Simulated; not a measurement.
# Meshes and cutoff for the phonons of LuN (Fm-3m)

Wanted: convergence of the phonons of LuN (Fm-3m) against cost.

Calculated with an electronic-structure code; DFT PBEsol, scalar-relativistic, plane waves, PAW; PAW set soft_1.

This is a report of a sequence of runs, with most program output left out.

## Step 1: The structure

It takes space group Fm-3m (No. 225, cubic). The conventional cell has a = 4.702 Å, b = 4.702 Å, c = 4.702 Å, α = 90.00°, β = 90.00°, γ = 90.00°. Nearest to Lu lie 6 N at 2.35 Å. Nearest to N lie 6 Lu at 2.35 Å. Farther neighbours and most contacts between anions are not listed.

## Step 2: Relaxing to small forces for the phonons

Phonons need a cell at rest on their own settings, so the relaxation is repeated with tight tolerances on forces and stress on the k mesh and occupations of the first response run.

The input, input.yaml:

```yaml
crystal:
  lattice:
    - [0.0, 2.3508731303, 2.3508731303]
    - [2.3508731303, 0.0, 2.3508731303]
    - [2.3508731303, 2.3508731303, 0.0]
  atoms:
    - { symbol: Lu, position: [0.0, 0.0, 0.0] }
    - { symbol: "N", position: [0.5, 0.5, 0.5] }
kpoints:
  mp_grid: { grid: [16, 16, 16] }
hamiltonian:
  xc: pbesol
  pseudopotentials: { kind: paw, paw: { folder: soft_1 }, xc_functional: pbe }
scf:
  occupations: { method: methfessel_paxton, width: 0.2 }
output:
  forces: true
  stress: true
  eigenvalues: true
  write_density: true
  write_potential: true
  elf: true
  volumetric_format: npy
relax:
  adjacent_minimum: "off"
  f_tol: 0.001
  max_steps: 60
  cell: { stress_tol: 0.01 }
```

Run with:

```sh
$ dft run input.yaml --threads 4 --pin off --max-ram 10240MiB --backend cpu --events-out ev --progress --plain --runs-dir out
```

Run time: 3.1 s. Hardware: 4 threads of Arm Neoverse V2, shared host; peak memory 0.39 GiB.

Little changed from the start: no atom moved by 0.005 Å and no cell edge by 0.1 %.

This step gave:

- pressure: 0.003813 GPa
- volume per atom: 12.99 Å³
- gap on the k-mesh: 0 eV

Valence density in the ac plane of the conventional cell at fractional y = 0.000, with atoms of Lu and N within 0.2 Å of it. It is the smooth field of the valence electrons, not physical close to the nuclei.

Ten steps, logarithmic in the rise over the least value, from '_' (0 e/Å³) to '@' (41 e/Å³), each cell a mean:
```
@@##--....--====--::..::++%%
++==..____..::--::..____--++
::..________......________..
....________..::..________..
--::..____--++++==..____..::
==--::__::++%%@@##--....::==
====::..::**@@@@##==....--==
==--..__..==####**::__..::--
::..______..----::..____....
..__________....__________..
--::______....::..______..--
##++::__..::--==--..__..==##
@@##==....--======::..::**@@
```
Columns run along a (4.7 Å), rows up along c (4.7 Å), edges of the conventional cell, whose origin can differ from the input's. Atoms in or near the plane, at fractional coordinates: Lu at (0.00, 0.00), Lu at (0.50, 0.50), N at (0.50, 0.00), N at (0.00, 0.50).

Electrostatic potential energy in the ac plane of the conventional cell at fractional y = 0.000, with atoms of Lu and N within 0.2 Å of it. With pseudopotentials it is smooth inside the atoms' cores, unlike the true potential.

Values in eV, 13 rows by 14 columns, each cell a mean:
```
-68 -50 -13  10  16   1 -26 -32 -14  13  15   1 -32 -63
-34 -19   2  14  18  15   3  -1   9  18  17   9  -8 -28
  3   7  13  17  18  17  16  15  16  18  18  15  10   4
 15  16  18  18  15  11   5   3   8  13  17  18  17  15
  0  10  18  17  10  -7 -27 -32 -18   3  14  18  16   4
-31 -13  13  15   2 -31 -62 -67 -49 -13  10  16   1 -25
-39 -21  10  14  -1 -38 -69 -70 -58 -18   9  16  -5 -33
-18  -2  16  16   5 -21 -48 -55 -36  -6  12  17   9 -13
 11  16  18  17  13   3  -9 -13  -4   9  16  18  18  13
 12  14  16  17  17  15  12  11  13  16  17  17  15  12
-12  -3   9  16  18  18  14  12  16  18  17  13   4  -8
-54 -35  -5  12  17   9 -12 -17  -2  16  16   6 -20 -47
-70 -58 -18   9  16  -4 -33 -39 -21  10  14  -1 -38 -69
```
Columns run along a (4.7 Å; values clipped at the 3rd and 97th percentile), rows up along c (4.7 Å), edges of the conventional cell, whose origin can differ from the input's. Atoms in or near the plane, at fractional coordinates: Lu at (0.00, 0.00), Lu at (0.50, 0.50), N at (0.50, 0.00), N at (0.00, 0.50).

ELF in the ac plane of the conventional cell at fractional y = 0.000, with atoms of Lu and N within 0.2 Å of it. It is the smooth field of the valence electrons, not physical close to the nuclei.

Values, 13 rows by 14 columns, each cell a mean:
```
0.81 0.84 0.61 0.19 0.53 0.78 0.56 0.44 0.73 0.73 0.27 0.35 0.78 0.82
0.78 0.67 0.32 0.13 0.45 0.73 0.77 0.77 0.77 0.63 0.23 0.18 0.52 0.74
0.34 0.23 0.11 0.11 0.24 0.38 0.43 0.44 0.41 0.31 0.15 0.09 0.18 0.30
0.42 0.39 0.31 0.16 0.09 0.16 0.28 0.32 0.24 0.12 0.10 0.22 0.36 0.41
0.76 0.76 0.63 0.23 0.16 0.50 0.74 0.76 0.65 0.33 0.13 0.43 0.73 0.77
0.44 0.72 0.73 0.27 0.34 0.78 0.83 0.80 0.83 0.60 0.19 0.52 0.79 0.59
0.22 0.66 0.74 0.28 0.40 0.81 0.80 0.75 0.84 0.67 0.22 0.54 0.77 0.41
0.67 0.79 0.70 0.26 0.27 0.69 0.83 0.84 0.80 0.48 0.16 0.50 0.78 0.72
0.67 0.64 0.50 0.19 0.11 0.32 0.53 0.58 0.44 0.18 0.11 0.36 0.60 0.66
0.26 0.22 0.16 0.11 0.13 0.19 0.24 0.25 0.21 0.16 0.12 0.14 0.19 0.24
0.56 0.43 0.19 0.11 0.34 0.58 0.65 0.66 0.63 0.50 0.20 0.10 0.29 0.51
0.83 0.79 0.48 0.16 0.49 0.79 0.74 0.67 0.78 0.70 0.26 0.25 0.68 0.83
0.74 0.84 0.66 0.22 0.53 0.78 0.43 0.23 0.65 0.74 0.28 0.40 0.81 0.81
```
Columns run along a (4.7 Å), rows up along c (4.7 Å), edges of the conventional cell, whose origin can differ from the input's. Atoms in or near the plane, at fractional coordinates: Lu at (0.00, 0.00), Lu at (0.50, 0.50), N at (0.50, 0.00), N at (0.00, 0.50).

The forces vanish by symmetry and the pressure is 0.004 GPa, within the tolerances set. The cell now holds 12.99 Å³/atom.

## Step 3: Phonons on a q mesh

Stability and thermal properties need the whole zone. Linear response on a 4×4×4 q mesh gives force constants as far as a supercell of that size would.

input.yaml, the sections that differ from step 2:

```yaml
output:
  eigenvalues: true
phonons:
  method: dfpt
  qmesh: [4, 4, 4]
  temperatures: { t_max: 1000, t_step: 50 }
  qpath:
    path:
      - [[0.0, 0.0, 0.0], [0.5, 0.0, 0.5], [0.625, 0.25, 0.625]]
      - [[0.375, 0.375, 0.75], [0.0, 0.0, 0.0], [0.5, 0.5, 0.5], [0.5, 0.25, 0.75], [0.5, 0.0, 0.5]]
    npoints: 10
# crystal, kpoints, hamiltonian, scf: as in step 2
# relax: removed
```

The job ended after 7.1 min (4 threads; peak memory 5.2 GiB).

Numbers from this step:

- sum-rule residual before enforcement: 6.52e-5 eV/Å²
- lowest frequency on the path: 0 cm⁻¹
- point group: m-3m
- highest frequency on the path or at a solved wavevector: 600.8 cm⁻¹
- mean frequency: 290.9 cm⁻¹
- Debye temperature (second moment): 620 K
- logarithmic mean frequency: 241 cm⁻¹
- highest optical mode at the zone centre (no LO-TO term): 235.3 cm⁻¹
- lowest optical zone-centre mode: 235.3 cm⁻¹
- lowest mode on the q mesh (acoustic modes at Γ apart): 82.17 cm⁻¹
- zero-point energy per atom: 54.09 meV
- heat capacity at 300 K: 20.65 J/(mol atoms K)
- vibrational entropy at 300 K: 23.72 J/(mol atoms K)

Frequencies (cm⁻¹) solved at each irreducible wavevector; negative means imaginary. Frequencies by wavevector, by row:

```
q in reciprocal lattice units  star  mode 1  mode 2  mode 3  mode 4  mode 5  mode 6
                        0 0 0     1       0       0       0   235.3   235.3   235.3
                     0 0 0.25     8    82.2    82.2   156.9   363.7   363.7   562.1
                     0 0 -0.5     4     107     107   225.5   429.3   429.3   586.3
                  0 0.25 0.25     6    96.9    96.9   149.9   320.8   320.8   545.3
                  0 0.25 -0.5    24   119.5   137.9     191   393.2     443   526.3
                 0 0.25 -0.25    12   105.9   133.5   190.1   408.4   430.9   558.7
                  0 -0.5 -0.5     3   126.2   126.2   179.7   322.6   322.6   484.6
              0.25 -0.5 -0.25     6   155.8   159.1   159.1   443.8   443.8   483.9
```

Interpolated from a 4×4×4 q mesh. The phonon branches at the labelled points (cm⁻¹):

```
    point  branch 1  branch 2  branch 3  branch 4  branch 5  branch 6
        Γ         0         0         0       235       235       235
  halfway        97        97       150       321       321       545
        X       126       126       180       323       323       485
  halfway       127       143       176       350       387       478
        U       127       167       170       400       458       484
jump to K       127       167       170       400       458       484
  halfway        87       112       168       380       399       562
        Γ         0         0         0       235       235       235
  halfway        82        82       157       364       364       562
        L       107       107       226       429       429       586
  halfway       121       135       202       429       437       547
        W       156       159       159       444       444       484
  halfway       140       143       174       384       414       472
        X       126       126       180       323       323       485
```

Symmetry leaves 8 wavevectors to solve. The lowest mode among them, the acoustic zeros apart, lies at q = (0, 0, 0.25) and is real, 82.2 cm⁻¹.

## Step 4: Another q mesh, q mesh 2×2×2

The q mesh is changed to 2×2×2, to see how far the force constants must reach.

input.yaml, as its differences from that of step 3:

```diff
@@ -19,3 +19,3 @@
   method: dfpt
-  qmesh: [4, 4, 4]
+  qmesh: [2, 2, 2]
   temperatures: { t_max: 1000, t_step: 50 }
```

It took 60 s on 4 threads; peak memory 1.7 GiB; 3.8 min of CPU time.

The mean frequency is 279.3 cm⁻¹, -11.6 cm⁻¹ against the base run.

## Step 5: Another q mesh, k-mesh 18×18×18, q mesh 3×3×3

The q mesh is changed to 3×3×3, to see how far the force constants must reach; the k mesh is 18×18×18, against 16×16×16 in the base run, so that the q mesh divides it.

input.yaml, as its differences from that of step 4:

```diff
@@ -9,3 +9,3 @@
 kpoints:
-  mp_grid: { grid: [16, 16, 16] }
+  mp_grid: { grid: [18, 18, 18] }
 hamiltonian:
@@ -19,3 +19,3 @@
   method: dfpt
-  qmesh: [2, 2, 2]
+  qmesh: [3, 3, 3]
   temperatures: { t_max: 1000, t_step: 50 }
```

Elapsed: 4.4 min, on 4 threads; peak memory 4 GiB; 17 min of CPU time.

Frequencies (cm⁻¹) solved at each irreducible wavevector; negative means imaginary. Frequencies by wavevector, by row:

```
q in reciprocal lattice units  star  mode 1  mode 2  mode 3  mode 4  mode 5  mode 6
                        0 0 0     1       0       0       0   233.2   233.2   233.2
                   0 0 0.3333     8    96.1    96.1   193.7   399.6   399.6   577.2
              0 0.3333 0.3333     6     115     115   168.7   329.9   329.9   526.4
             0 0.3333 -0.3333    12   120.3   159.8   184.1   416.6   448.7     521
```

The mean frequency is 288.3 cm⁻¹, -2.6 cm⁻¹ against the base run, whose k mesh differs too.

## Step 6: Another q mesh, k-mesh 18×18×18, q mesh 6×6×6

The q mesh is changed to 6×6×6, to see how far the force constants must reach; the k mesh is 18×18×18, against 16×16×16 in the base run, so that the q mesh divides it.

input.yaml, as its differences from that of step 5:

```diff
@@ -19,3 +19,3 @@
   method: dfpt
-  qmesh: [3, 3, 3]
+  qmesh: [6, 6, 6]
   temperatures: { t_max: 1000, t_step: 50 }
```

Wall time 20 min (4 threads); peak memory 6.5 GiB.

The run was cut off at the time limit after its SCF cycle had converged; no result of it is taken.

The program's message: “Warning:”

## Step 7: Another k mesh, k-mesh 6×6×6, q mesh 2×2×2

The k mesh is changed to 6×6×6 on a small fixed q mesh, to find the coarsest that serves.

input.yaml, as its differences from that of step 6:

```diff
@@ -9,3 +9,3 @@
 kpoints:
-  mp_grid: { grid: [18, 18, 18] }
+  mp_grid: { grid: [6, 6, 6] }
 hamiltonian:
@@ -19,3 +19,3 @@
   method: dfpt
-  qmesh: [6, 6, 6]
+  qmesh: [2, 2, 2]
   temperatures: { t_max: 1000, t_step: 50 }
```

Wall time 5.9 s (4 threads); peak memory 0.48 GiB; 20 s of CPU time.

The run finished; it serves as a test, and its numbers are not taken as the result.

## Step 8: Another k mesh, k-mesh 8×8×8, q mesh 2×2×2

The k mesh is changed to 8×8×8 on a small fixed q mesh, to find the coarsest that serves.

input.yaml, as its differences from that of step 7:

```diff
@@ -9,3 +9,3 @@
 kpoints:
-  mp_grid: { grid: [6, 6, 6] }
+  mp_grid: { grid: [8, 8, 8] }
 hamiltonian:
```

Wall time 11 s (4 threads); peak memory 0.55 GiB; 39 s of CPU time.

The run finished; it serves as a test, and its numbers are not taken as the result.

## Step 9: Another k mesh, k-mesh 12×12×12, q mesh 2×2×2

The k mesh is changed to 12×12×12 on a small fixed q mesh, to find the coarsest that serves.

input.yaml, as its differences from that of step 8:

```diff
@@ -9,3 +9,3 @@
 kpoints:
-  mp_grid: { grid: [8, 8, 8] }
+  mp_grid: { grid: [12, 12, 12] }
 hamiltonian:
```

Run time: 28 s. Hardware: 4 threads; peak memory 0.93 GiB.

Frequencies (cm⁻¹) solved at each irreducible wavevector; negative means imaginary. Frequencies by wavevector, by row:

```
q in reciprocal lattice units  star  mode 1  mode 2  mode 3  mode 4  mode 5  mode 6
                        0 0 0     1       0       0       0   242.2   242.2   242.2
                     0 0 -0.5     4   107.2   107.2   225.3   429.6   429.6   585.9
                  0 -0.5 -0.5     3   125.4   125.4   179.8   319.9   319.9   484.4
```

The highest optical mode at the zone centre (no LO-TO term) is 242.2 cm⁻¹, +6.9 cm⁻¹ against the base run.

## Step 10: Another k mesh, q mesh 2×2×2

The k mesh is changed to 16×16×16 on a small fixed q mesh, to find the coarsest that serves.

input.yaml, as its differences from that of step 9:

```diff
@@ -9,3 +9,3 @@
 kpoints:
-  mp_grid: { grid: [12, 12, 12] }
+  mp_grid: { grid: [16, 16, 16] }
 hamiltonian:
```

The job ended after 62 s (4 threads; peak memory 1.7 GiB).

The highest optical mode at the zone centre (no LO-TO term) is 235.3 cm⁻¹, +0.0 cm⁻¹ against the base run.

## Step 11: Another k mesh, k-mesh 24×24×24, q mesh 2×2×2

The k mesh is changed to 24×24×24 on a small fixed q mesh, to find the coarsest that serves.

input.yaml, as its differences from that of step 10:

```diff
@@ -9,3 +9,3 @@
 kpoints:
-  mp_grid: { grid: [16, 16, 16] }
+  mp_grid: { grid: [24, 24, 24] }
 hamiltonian:
```

Elapsed: 3.2 min, on 4 threads; peak memory 4.7 GiB.

Frequencies (cm⁻¹) solved at each irreducible wavevector; negative means imaginary. Frequencies by wavevector, by row:

```
q in reciprocal lattice units  star  mode 1  mode 2  mode 3  mode 4  mode 5  mode 6
                        0 0 0     1       0       0       0   232.1   232.1   232.1
                     0 0 -0.5     4     107     107   225.5   429.3   429.3   586.4
                  0 -0.5 -0.5     3   125.5   125.5   179.6   317.8   317.8   484.5
```

The highest optical mode at the zone centre (no LO-TO term) is 232.1 cm⁻¹, -3.2 cm⁻¹ against the base run.

## Step 12: Comparing the runs

Times are for 4 threads of Arm Neoverse V2, shared host. Results by setting:

```
no.    k-mesh  lowest mode on the q mesh (acoustic modes at Γ apart) (cm⁻¹)  highest frequency on the path or at a solved wavevector (cm⁻¹)     time  memory (GiB)
  1  12×12×12                                                         107.2                                                           585.9     28 s          0.93
  2  16×16×16                                                         107.0                                                           586.3     62 s           1.7
  3  24×24×24                                                         107.0                                                           586.4  3.2 min           4.7
```

The runs together. The phonon density of states by wavenumber; read off at these points; values in 1/cm⁻¹/cell:

```
wavenumber (cm⁻¹)  12×12×12  16×16×16  24×24×24
                2         0         0         0
               18    6.0e-5    6.0e-5    6.0e-5
               32    3.9e-4    4.0e-4    3.9e-4
               48   0.00108   0.00111    0.0011
               68   0.00363   0.00374   0.00376
               82    0.0084   0.00855    0.0086
               98    0.0187    0.0187    0.0189
              112    0.0407    0.0399    0.0403
              122    0.0422    0.0409    0.0417
              128    0.0337    0.0351    0.0336
              142    0.0199    0.0198    0.0198
              162    0.0118    0.0121    0.0118
              178    0.0390    0.0386    0.0386
              192    0.0159    0.0161    0.0160
              208   0.00853   0.00861   0.00857
              222   0.00248   0.00264   0.00264
              238         0    1.1e-4    2.7e-4
              258    6.5e-4    7.8e-4    8.4e-4
              272   0.00108   0.00117   0.00121
              288   0.00155   0.00162   0.00166
              302   0.00211   0.00218   0.00224
              318   0.00286   0.00293   0.00314
              332   0.00692   0.00661   0.00749
              352    0.0152    0.0149    0.0149
              368    0.0192    0.0186    0.0192
              382    0.0258    0.0267    0.0253
              398    0.0159    0.0160    0.0154
              412    0.0136    0.0136    0.0133
              428    0.0144    0.0144    0.0144
              448    0.0122    0.0123    0.0121
              462   0.00593   0.00597   0.00588
              478   0.00917   0.00894   0.00916
              488    0.0264    0.0274    0.0270
              492    0.0149    0.0149    0.0149
              508   0.00877    0.0089   0.00863
              522   0.00565    0.0057    0.0056
              542    0.0037   0.00373   0.00367
              558   0.00263   0.00267   0.00263
              572    0.0016   0.00163   0.00161
              588    1.0e-5    2.0e-5    2.0e-5
```

The runs together, line C_V. Table of C_V by temperature; values in J/mol-atom/K:

```
temperature (K)  12×12×12 = 16×16×16  24×24×24
              0                    0         0
             50                 4.25      4.26
            100                 10.3      10.3
            150                 14.6      14.6
            200                 17.6      17.6
            250                 19.6      19.6
            300                 21.0      21.0
            350                 21.9      21.9
            400                 22.5      22.5
            450                 23.0      23.0
            500                 23.3      23.3
            550                 23.6      23.6
            600                 23.8      23.8
            650                 24.0      24.0
            700                 24.1      24.1
            750                 24.2      24.2
            800                 24.3      24.3
            850                 24.4      24.4
            900                 24.4      24.4
            950                 24.5      24.5
           1000                 24.5      24.5
```

## Step 13: Another cutoff, cutoff 170 eV, q mesh 2×2×2

The cutoff is set to 170 eV on a small fixed q mesh.

input.yaml, as its differences from that of step 11:

```diff
@@ -9,3 +9,3 @@
 kpoints:
-  mp_grid: { grid: [24, 24, 24] }
+  mp_grid: { grid: [16, 16, 16] }
 hamiltonian:
@@ -26 +26,3 @@
     npoints: 10
+basis:
+  ecutwfc: 170
```

The job ended after 33 s (4 threads; peak memory 1.3 GiB).

The run finished; it serves as a test, and its numbers are not taken as the result.

## Step 14: Another cutoff, cutoff 230 eV, q mesh 2×2×2

The cutoff is set to 230 eV on a small fixed q mesh.

input.yaml, as its differences from that of step 13:

```diff
@@ -27,2 +27,2 @@
 basis:
-  ecutwfc: 170
+  ecutwfc: 230
```

The job ended after 34 s (4 threads; peak memory 1.2 GiB; 2.1 min of CPU time).

The run finished; it serves as a test, and its numbers are not taken as the result.

## Step 15: Another cutoff, cutoff 290 eV, q mesh 2×2×2

The cutoff is set to 290 eV on a small fixed q mesh.

input.yaml, as its differences from that of step 14:

```diff
@@ -27,2 +27,2 @@
 basis:
-  ecutwfc: 230
+  ecutwfc: 290
```

It took 40 s on 4 threads; peak memory 1.3 GiB.

The run finished; it serves as a test, and its numbers are not taken as the result.

(Continued in part 2 of 2.)

[Logs are printed without paths, hosts, clocks, repeated set-up lines and the standing remarks that a program may print on its own settings, such as how far it seeks lower states.]

[Hosts, paths, dates, database ids (printed as entryN), source tags and the programs' standing remarks are cut or masked in the printed files.]
